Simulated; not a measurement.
Records of electronic-structure calculations.

### BeS (F-43m): thermal expansion from first principles

It takes space group F-43m (No. 216, cubic). The conventional cell has a = 4.917 Å, b = 4.917 Å, c = 4.917 Å, α = 90.00°, β = 90.00°, γ = 90.00°. Be has 4 S at 2.13 Å nearest. Nearest to S lie 4 Be at 2.13 Å. Farther neighbours and most contacts between anions are not listed.

```xyz
2
Lattice="0.0000 2.4585 2.4585 2.4585 0.0000 2.4585 2.4585 2.4585 0.0000" Properties=species:S:1:pos:R:3 pbc="T T T"
Be    0.0000    0.0000    0.0000
S     1.2293    1.2293    1.2293
```

```yaml
method: DFT RPBE, scalar-relativistic, plane waves, PAW
program: unnamed code
settings_of_one_run: cutoff 487.2 eV, 8×8×8 k-mesh, fixed occupations, highest temperature 800 K, 4×4×4 q-mesh
cost: 4 runs, 2.5 min in all on 4 threads of Arm Neoverse V2, shared host (the runs of this entry)
notes: The database entry behind the starting cell differs from later determinations by our own check (0.1 to 0.3 % short, probably kX units). The program’s warnings: phonon interpolation lacks quadrupole term and thermal expansion settings.
settings_of_these_figures: RPBE, 487.2 eV, k 8×8×8, q 4×4×4
volume_expansion_coefficient_at_298_k: 22.32 1e-6/K
c_p_at_298_k: 18.70 J/mol-atom/K
entropy_at_298_k: 15.73 J/mol-atom/K
isothermal_bulk_modulus_at_298_k: 83.85 GPa
grueneisen_parameter_at_298_k: 0.9136
volume_at_298_k: 15.06 Å³/atom
principal_linear_expansion_coefficients_at_298_k: 7.44, 7.44, 7.44 1e-6/K
```

Near room temperature BeS expands by 22.3 × 10⁻⁶/K in volume by RPBE, with C_P = 18.7 J/(mol K) per mole of atoms and B_T = 83.9 GPa. C_P at room temperature is 75 % of the classical 3R an atom, so the stiffest modes are still partly frozen out.

[Logs are printed without paths, hosts, clocks, repeated set-up lines and the standing remarks that a program may print on its own settings, such as how far it seeks lower states.]

[Hosts, paths, dates, database ids (printed as entryN), source tags and the programs' standing remarks are cut or masked in the printed files.]

[A step with changed settings may run another functional than the one named; its input shows which.]
